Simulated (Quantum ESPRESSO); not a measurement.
## GaN: band edges against volume

How do the gap and the masses of GaN follow its volume? The cell was relaxed beforehand at this level; its volume lies 0.4 % over that of the starting entry.

Calculated with Quantum ESPRESSO 7.5; DFT PBEsol, scalar-relativistic, plane waves, GBRV ultrasoft pseudopotentials.

The database entry behind the starting cell differs from later determinations by our own check (about 0.3 % short, ideal inner coordinate), so it need not match the best structure at ambient conditions.

### Step 1. The structure

Symmetry: P6_3mc, No. 186, hexagonal system. Conventional cell: a = 3.181 Å, b = 3.181 Å, c = 5.182 Å, α = 90.00°, β = 90.00°, γ = 120.00°. Ga has 4 N at 1.94 to 1.95 Å nearest. Nearest to N lie 4 Ga at 1.94 to 1.95 Å. Farther neighbours and most contacts between anions are not listed.

### Step 2. Ground state

The ground state of the cell from which the strained cells are made.

The input, scf.in:

```
&control
   calculation = 'scf'
   prefix = 'x'
   outdir = './tmp'
   pseudo_dir = './pseudo'
   tprnfor = .true.
   tstress = .true.
/
&system
   ibrav = 0
   nat = 4
   ntyp = 2
   ecutwfc = 45.0
   ecutrho = 270.0
   occupations = 'fixed'
   nbnd = 26
/
&electrons
   conv_thr = 1.0d-12
   mixing_beta = 0.7
   electron_maxstep = 100
/
ATOMIC_SPECIES
 Ga     69.7230  Ga.upf
 N      14.0070  N.upf
CELL_PARAMETERS angstrom
     3.180951394    0.000000000    0.000000000
    -1.590475697    2.754784715    0.000000000
     0.000000000    0.000000000    5.182389835
ATOMIC_POSITIONS crystal
 Ga     0.333333333   0.666666667  -0.000803861
 Ga     0.666666667   0.333333333   0.499196139
 N      0.333333333   0.666666667   0.375803861
 N      0.666666667   0.333333333   0.875803861
K_POINTS automatic
 9 9 4 0 0 0
```

Launch:

```bash
$ OMP_NUM_THREADS=1 mpirun -n 4 pw.x -nk 4 -in scf.in > scf.out
```

The log of the run:

```text
Program PWSCF v.7.5

     This program is part of the open-source Quantum ESPRESSO suite
     for quantum simulation of materials; please cite
         "P. Giannozzi et al., J. Phys.:Condens. Matter 21 395502 (2009);
         "P. Giannozzi et al., J. Phys.:Condens. Matter 29 465901 (2017);
         "P. Giannozzi et al., J. Chem. Phys. 152 154105 (2020);
     in publications or presentations arising from this work. More details at

     Message from routine setup:
[...]
Total force =     0.000031     Total SCF correction =     0.000000

     Computing stress (Cartesian axis) and pressure

          total   stress  (Ry/bohr**3)                   (kbar)     P=        0.09
   0.00000052   0.00000000   0.00000000            0.08        0.00        0.00
   0.00000000   0.00000052   0.00000000            0.00        0.08        0.00
  -0.00000000  -0.00000000   0.00000084           -0.00       -0.00        0.12

     Writing all to output data dir ./tmp/x.save/ :
     XML data file, charge density, pseudopotentials, collected wavefunctions

   JOB DONE.
[key lines of the parts left out:]
!    total energy              =    -870.33964446 Ry
convergence has been achieved in  14 iterations
```

The job ended after 11 s (4 MPI ranks of Arm Neoverse V1, shared host; peak memory 0.08 GiB; 43 s of CPU time).

A gap read on the k-mesh alone can miss the band edges.

Numbers from this step:

- free energy: -11841.5741 eV
- energy per atom: -2960.3935 eV
- volume per atom: 11.35 Å³
- pressure: 0.009333 GPa
- gap on the ground-state mesh: 1.907 eV

At this level the gap is 1.91 eV on the k-mesh of the self-consistent run, which can miss the band edges.

### Step 3. Cell, V/V0 = 1

The geometry is relaxed under the constraints or the target pressure that the input names.

The unstrained member of the series.

relax.in, as its differences from scf.in of step 2:

```diff
@@ -1,3 +1,3 @@
 &control
-   calculation = 'scf'
+   calculation = 'vc-relax'
    prefix = 'x'
@@ -7,2 +7,5 @@
    tstress = .true.
+   forc_conv_thr = 1.5d-04
+   etot_conv_thr = 1.0d-06
+   nstep = 40
 /
@@ -14,9 +17,16 @@
    ecutrho = 270.0
-   occupations = 'fixed'
-   nbnd = 26
+   occupations = 'smearing'
+   smearing = 'gaussian'
+   degauss = 0.001
 /
 &electrons
-   conv_thr = 1.0d-12
+   conv_thr = 1.0d-10
    mixing_beta = 0.7
    electron_maxstep = 100
+/
+&ions
+/
+&cell
+   press_conv_thr = 0.1
+   cell_dofree = 'shape'
 /
```

Launch:

```bash
$ OMP_NUM_THREADS=1 mpirun -n 4 pw.x -nk 4 -in relax.in > relax.out
```

The log of the run:

```text
[banner, memory and clock lines left out]
Program PWSCF v.7.5

     Message from routine setup:
     using ibrav=0 with symmetry is DISCOURAGED, use correct ibrav instead

     G-vector sticks info

     bravais-lattice index     =            0
     lattice parameter (alat)  =       6.0111  a.u.
     unit-cell volume          =     306.4583 (a.u.)^3
     number of atoms/cell      =            4
     number of atomic types    =            2
[...]
Total force =     0.000030     Total SCF correction =     0.000001

     Computing stress (Cartesian axis) and pressure

          total   stress  (Ry/bohr**3)                   (kbar)     P=        0.14
   0.00000086  -0.00000000   0.00000000            0.13       -0.00        0.00
   0.00000000   0.00000086   0.00000000            0.00        0.13        0.00
  -0.00000000  -0.00000000   0.00000118           -0.00       -0.00        0.17

     XML data file, charge density, pseudopotentials, collected wavefunctions
[key lines of the parts left out:]
!    total energy              =    -870.33964438 Ry
the Fermi energy is    11.7635 ev
convergence has been achieved in  12 iterations
```

The job ended after 21 s (4 MPI ranks; peak memory 0.08 GiB; 83 s of CPU time).

Little changed from the start: no atom moved by 0.005 Å and no cell edge by 0.1 %.

The pressure is 0.01 GPa.

### Step 4. Band edges, V/V0 = 1

The curvature is taken from levels at small steps around each extremum, in 13 directions and at two step lengths.

The input, bands.in:

```
&control
  verbosity = 'high'
   calculation = 'bands'
   prefix = 'x'
   outdir = './tmp'
   pseudo_dir = './pseudo'
/
&system
  nbnd = 34
   ibrav = 0
   nat = 4
   ntyp = 2
   ecutwfc = 45.0
   ecutrho = 270.0
   occupations = 'smearing'
   smearing = 'gaussian'
   degauss = 0.001
/
&electrons
  diago_full_acc = .true.
  diago_thr_init = 1.0d-9
   conv_thr = 1.0d-10
   mixing_beta = 0.7
   electron_maxstep = 100
/
ATOMIC_SPECIES
 Ga     69.7230  Ga.upf
 N      14.0070  N.upf
CELL_PARAMETERS angstrom
     3.180951394    0.000000000    0.000000000
    -1.590475697    2.754784715    0.000000000
     0.000000000    0.000000000    5.182389835
ATOMIC_POSITIONS crystal
 Ga     0.333333333   0.666666667  -0.000803861
 Ga     0.666666667   0.333333333   0.499196139
 N      0.333333333   0.666666667   0.375803861
 N      0.666666667   0.333333333   0.875803861
K_POINTS crystal
 106
   0.000000000  0.000000000  0.000000000 1
   0.004050113 -0.002025057  0.000000000 1
   0.000000000  0.003507501  0.000000000 1
   0.000000000  0.000000000  0.006598424 1
   0.002863862  0.001048246  0.000000000 1
   0.002863862 -0.003912109  0.000000000 1
   0.002863862 -0.001431931  0.004665790 1
   0.002863862 -0.001431931 -0.004665790 1
      [... 98 more points cut here ...]
```

Launch:

```bash
$ OMP_NUM_THREADS=1 mpirun -n 4 pw.x -nk 4 -in bands.in > bands.out
```

The log of the run:

```text
[banner, memory and clock lines left out]
Program PWSCF v.7.5

     Atomic positions and unit cell read from directory:
     ./tmp/x.save/

     Message from routine setup:
     using ibrav=0 with symmetry is DISCOURAGED, use correct ibrav instead

     G-vector sticks info

     bravais-lattice index     =            0
     lattice parameter (alat)  =       6.0111  a.u.
     unit-cell volume          =     306.4583 (a.u.)^3
     number of atoms/cell      =            4
     number of atomic types    =            2
     number of electrons       =        48.00
[...]
k = 0.0041-0.0000 0.0000 (  1545 PWs)   bands (ev):

[...]
25.2563  26.3943

          k = 0.0000 0.0041 0.0000 (  1545 PWs)   bands (ev):

[...]
25.2563  26.3943

          k = 0.0000 0.0000 0.0041 (  1545 PWs)   bands (ev):

[...]
25.2580  26.3960

     [... levels at further points cut ...]
          k = 0.0088-0.0088-0.0088 (  1546 PWs)   bands (ev):

[...]
-2.1912  -0.9490   3.6795   9.7831   9.7900  10.7878  10.8314  10.8419
    12.7704  15.0723  19.9611  20.6667  20.6814  21.5034  22.5035  22.5139
    25.2491  26.3879

     XML data file, pseudopotentials, collected wavefunctions
```

It took 13 s on 4 MPI ranks; peak memory 0.08 GiB.

Principal masses from central differences at 0.008 and 0.03 1/Å; none where several bands meet, where no mass tensor could be fitted or where the gap at the point is too small for a parabola; 0.04 and 0.08 1/Å away from Γ, extrapolated to zero step, since the plane-wave count jumps with k. Band extrema:

```
      band  point  k1  k2  k3  valleys in the zone  degeneracy  E - E_VBM (eV)  direct gap there (eV)  m1 (m_e)  m2 (m_e)  m3 (m_e)  DOS mass of one valley (m_e)  conductivity mass (m_e)  non-parabolicity (1/eV)
conduction      Γ   0   0   0                    1           1           1.907                  1.907     0.158     0.175     0.175                         0.169                    0.169                        -
   valence      Γ   0   0   0                    1           2               0                  1.907         -         -         -                             -                        -                        -
```

The gap is 1.907 eV.

### Step 5. Cell, V/V0 = 0.98

The volume is imposed; shape and ions relax where symmetry leaves them free.

The cell differs from the one that the last finished run ended in (a 3.181 → 3.160 Å, b 3.181 → 3.160 Å, c 5.182 → 5.148 Å).

relax.in, as its differences from that of step 3:

```diff
@@ -36,5 +36,5 @@
 CELL_PARAMETERS angstrom
-     3.180951394    0.000000000    0.000000000
-    -1.590475697    2.754784715    0.000000000
-     0.000000000    0.000000000    5.182389835
+     3.159602083    0.000000000    0.000000000
+    -1.579801041    2.736295670    0.000000000
+     0.000000000    0.000000000    5.147607647
 ATOMIC_POSITIONS crystal
```

Launch:

```bash
$ OMP_NUM_THREADS=1 mpirun -n 4 pw.x -nk 4 -in relax.in > relax.out
```

The log of the run:

```text
[banner, memory and clock lines left out]
Program PWSCF v.7.5

     Message from routine setup:
     using ibrav=0 with symmetry is DISCOURAGED, use correct ibrav instead

     G-vector sticks info

     bravais-lattice index     =            0
     lattice parameter (alat)  =       5.9708  a.u.
     unit-cell volume          =     300.3291 (a.u.)^3
     number of atoms/cell      =            4
     number of atomic types    =            2
[...]
atom    4 type  2   force =    -0.00000000   -0.00000000    0.00001231

     Total force =     0.000025     Total SCF correction =     0.000000

     Computing stress (Cartesian axis) and pressure

          total   stress  (Ry/bohr**3)                   (kbar)     P=       40.44
[...]
-0.00000000   0.00027471   0.00000000           -0.00       40.41        0.00
   0.00000000   0.00000000   0.00027524            0.00        0.00       40.49

     XML data file, charge density, pseudopotentials, collected wavefunctions
[key lines of the parts left out:]
!    total energy              =    -870.33843380 Ry
the Fermi energy is    12.2253 ev
convergence has been achieved in  14 iterations
```

Elapsed: 34 s, on 4 MPI ranks; peak memory 0.16 GiB.

Little changed from the start: no atom moved by 0.005 Å and no cell edge by 0.1 %.

The pressure is 4.04 GPa.

### Step 6. Band edges, V/V0 = 0.98

The input, bands.in:

```
&control
  verbosity = 'high'
   calculation = 'bands'
   prefix = 'x'
   outdir = './tmp'
   pseudo_dir = './pseudo'
/
&system
  nbnd = 34
   ibrav = 0
   nat = 4
   ntyp = 2
   ecutwfc = 45.0
   ecutrho = 270.0
   occupations = 'smearing'
   smearing = 'gaussian'
   degauss = 0.001
/
&electrons
  diago_full_acc = .true.
  diago_thr_init = 1.0d-9
   conv_thr = 1.0d-10
   mixing_beta = 0.7
   electron_maxstep = 100
/
ATOMIC_SPECIES
 Ga     69.7230  Ga.upf
 N      14.0070  N.upf
CELL_PARAMETERS angstrom
     3.159495322    0.000000000    0.000000000
    -1.579747661    2.736203212    0.000000000
     0.000000000    0.000000000    5.147955533
ATOMIC_POSITIONS crystal
 Ga     0.333333333   0.666666667  -0.000758159
 Ga     0.666666667   0.333333333   0.499241841
 N      0.333333333   0.666666667   0.375758159
 N      0.666666667   0.333333333   0.875758159
K_POINTS crystal
 106
   0.000000000  0.000000000  0.000000000 1
   0.004022794 -0.002011397  0.000000000 1
   0.000000000  0.003483842  0.000000000 1
   0.000000000  0.000000000  0.006554581 1
   0.002844545  0.001041176  0.000000000 1
   0.002844545 -0.003885721  0.000000000 1
   0.002844545 -0.001422273  0.004634788 1
   0.002844545 -0.001422273 -0.004634788 1
      [... 98 more points cut here ...]
```

Launch:

```bash
$ OMP_NUM_THREADS=1 mpirun -n 4 pw.x -nk 4 -in bands.in > bands.out
```

The log of the run:

```text
[banner, memory and clock lines left out]
Program PWSCF v.7.5

     Atomic positions and unit cell read from directory:
     ./tmp/x.save/

     G-vector sticks info

     bravais-lattice index     =            0
     lattice parameter (alat)  =       5.9708  a.u.
     unit-cell volume          =     300.3291 (a.u.)^3
     number of atoms/cell      =            4
     number of atomic types    =            2
     number of electrons       =        48.00
     number of Kohn-Sham states=           34
     kinetic-energy cutoff     =      45.0000  Ry
[...]
k = 0.0040-0.0000 0.0000 (  1521 PWs)   bands (ev):

[...]
25.7042  26.8562

          k = 0.0000 0.0040 0.0000 (  1521 PWs)   bands (ev):

[...]
25.7042  26.8570

          k = 0.0000 0.0000 0.0040 (  1521 PWs)   bands (ev):

[...]
25.7060  26.8576

     [... levels at further points cut ...]
          k = 0.0087-0.0087-0.0087 (  1529 PWs)   bands (ev):

[...]
-1.8511  -0.6107   3.8770  10.0963  10.1015  11.1216  11.1706  11.1798
    13.2392  15.5439  20.4117  21.1192  21.1359  21.9734  22.9916  23.0045
    25.6969  26.8493

     XML data file, pseudopotentials, collected wavefunctions
```

The job ended after 13 s (4 MPI ranks; peak memory 0.16 GiB; 50 s of CPU time).

Principal masses from central differences at 0.008 and 0.03 1/Å; none where several bands meet, where no mass tensor could be fitted or where the gap at the point is too small for a parabola; 0.04 and 0.08 1/Å away from Γ, extrapolated to zero step, since the plane-wave count jumps with k. Band extrema:

```
      band  point  k1  k2  k3  valleys in the zone  degeneracy  E - E_VBM (eV)  direct gap there (eV)  m1 (m_e)  m2 (m_e)  m3 (m_e)  DOS mass of one valley (m_e)  conductivity mass (m_e)  non-parabolicity (1/eV)
conduction      Γ   0   0   0                    1           1           2.038                  2.038     0.167     0.186     0.186                         0.179                    0.179                        -
   valence      Γ   0   0   0                    1           2               0                  2.038         -         -         -                             -                        -                        -
```

The gap is 2.038 eV, +131 meV against the first member of the series.

### Step 7. Cell, V/V0 = 1.02

The cell differs from the one that the last finished run ended in (a 3.159 → 3.202 Å, b 3.159 → 3.202 Å, c 5.148 → 5.217 Å).

relax.in, as its differences from that of step 5:

```diff
@@ -36,5 +36,5 @@
 CELL_PARAMETERS angstrom
-     3.159602083    0.000000000    0.000000000
-    -1.579801041    2.736295670    0.000000000
-     0.000000000    0.000000000    5.147607647
+     3.202017911    0.000000000    0.000000000
+    -1.601008955    2.773028854    0.000000000
+     0.000000000    0.000000000    5.216711298
 ATOMIC_POSITIONS crystal
```

Launch:

```bash
$ OMP_NUM_THREADS=1 mpirun -n 4 pw.x -nk 4 -in relax.in > relax.out
```

The log of the run:

```text
[banner, memory and clock lines left out]
Program PWSCF v.7.5

     Message from routine setup:
     using ibrav=0 with symmetry is DISCOURAGED, use correct ibrav instead

     G-vector sticks info

     bravais-lattice index     =            0
     lattice parameter (alat)  =       6.0509  a.u.
     unit-cell volume          =     312.5875 (a.u.)^3
     number of atoms/cell      =            4
     number of atomic types    =            2
[...]
atom    4 type  2   force =     0.00000000    0.00000000    0.00005674

     Total force =     0.000113     Total SCF correction =     0.000001

     Computing stress (Cartesian axis) and pressure

          total   stress  (Ry/bohr**3)                   (kbar)     P=      -36.10
[...]
0.00000000  -0.00024527   0.00000000            0.00      -36.08        0.00
  -0.00000000  -0.00000000  -0.00024565           -0.00       -0.00      -36.14

     XML data file, charge density, pseudopotentials, collected wavefunctions
[key lines of the parts left out:]
!    total energy              =    -870.33924977 Ry
the Fermi energy is    11.3174 ev
convergence has been achieved in  12 iterations
```

Elapsed: 23 s, on 4 MPI ranks; peak memory 0.35 GiB; 93 s of CPU time.

Little changed from the start: no atom moved by 0.005 Å and no cell edge by 0.1 %.

The pressure is -3.61 GPa.

### Step 8. Band edges, V/V0 = 1.02

The input, bands.in:

```
&control
  verbosity = 'high'
   calculation = 'bands'
   prefix = 'x'
   outdir = './tmp'
   pseudo_dir = './pseudo'
/
&system
  nbnd = 34
   ibrav = 0
   nat = 4
   ntyp = 2
   ecutwfc = 45.0
   ecutrho = 270.0
   occupations = 'smearing'
   smearing = 'gaussian'
   degauss = 0.001
/
&electrons
  diago_full_acc = .true.
  diago_thr_init = 1.0d-9
   conv_thr = 1.0d-10
   mixing_beta = 0.7
   electron_maxstep = 100
/
ATOMIC_SPECIES
 Ga     69.7230  Ga.upf
 N      14.0070  N.upf
CELL_PARAMETERS angstrom
     3.201983816    0.000000000    0.000000000
    -1.600991908    2.772999327    0.000000000
     0.000000000    0.000000000    5.216822394
ATOMIC_POSITIONS crystal
 Ga     0.333333333   0.666666667  -0.000816558
 Ga     0.666666667   0.333333333   0.499183442
 N      0.333333333   0.666666667   0.375816558
 N      0.666666667   0.333333333   0.875816558
K_POINTS crystal
 106
   0.000000000  0.000000000  0.000000000 1
   0.004076892 -0.002038446  0.000000000 1
   0.000000000  0.003530692  0.000000000 1
   0.000000000  0.000000000  0.006642265 1
   0.002882798  0.001055177  0.000000000 1
   0.002882798 -0.003937976  0.000000000 1
   0.002882798 -0.001441399  0.004696790 1
   0.002882798 -0.001441399 -0.004696790 1
      [... 98 more points cut here ...]
```

Launch:

```bash
$ OMP_NUM_THREADS=1 mpirun -n 4 pw.x -nk 4 -in bands.in > bands.out
```

The log of the run:

```text
[banner, memory and clock lines left out]
Program PWSCF v.7.5

     Atomic positions and unit cell read from directory:
     ./tmp/x.save/

     G-vector sticks info

     bravais-lattice index     =            0
     lattice parameter (alat)  =       6.0509  a.u.
     unit-cell volume          =     312.5875 (a.u.)^3
     number of atoms/cell      =            4
     number of atomic types    =            2
     number of electrons       =        48.00
     number of Kohn-Sham states=           34
     kinetic-energy cutoff     =      45.0000  Ry
[...]
k = 0.0041-0.0000 0.0000 (  1633 PWs)   bands (ev):

[...]
24.8267  25.9472

          k =-0.0000 0.0041 0.0000 (  1633 PWs)   bands (ev):

[...]
24.8267  25.9476

          k =-0.0000-0.0000 0.0041 (  1641 PWs)   bands (ev):

[...]
24.8283  25.9487

     [... levels at further points cut ...]
          k = 0.0088-0.0088-0.0088 (  1622 PWs)   bands (ev):

[...]
-2.5200  -1.2749   3.4865   9.4846   9.4910  10.4656  10.5076  10.5180
    12.3175  14.6220  19.5247  20.2304  20.2456  21.0484  22.0324  22.0434
    24.8197  25.9409

     XML data file, pseudopotentials, collected wavefunctions
```

Wall time 13 s (4 MPI ranks); peak memory 0.35 GiB; 51 s of CPU time.

Principal masses from central differences at 0.008 and 0.03 1/Å; none where several bands meet, where no mass tensor could be fitted or where the gap at the point is too small for a parabola; 0.04 and 0.08 1/Å away from Γ, extrapolated to zero step, since the plane-wave count jumps with k. Band extrema:

```
      band  point  k1  k2  k3  valleys in the zone  degeneracy  E - E_VBM (eV)  direct gap there (eV)  m1 (m_e)  m2 (m_e)  m3 (m_e)  DOS mass of one valley (m_e)  conductivity mass (m_e)  non-parabolicity (1/eV)
conduction      Γ   0   0   0                    1           1           1.776                  1.776     0.149     0.165     0.165                         0.159                    0.159                        -
   valence      Γ   0   0   0                    1           2               0                  1.776         -         -         -                             -                        -                        -
```

The gap is 1.776 eV, -131 meV against the first member of the series.

(Continued in part 2 of 3.)

[Launcher and loader lines and one remark on files are left out of these logs.]

[Logs are printed without paths, hosts, clocks, repeated set-up lines and the standing remarks that a program may print on its own settings, such as how far it seeks lower states.]

[Hosts, paths, dates, database ids (printed as entryN), source tags and the programs' standing remarks are cut or masked in the printed files.]
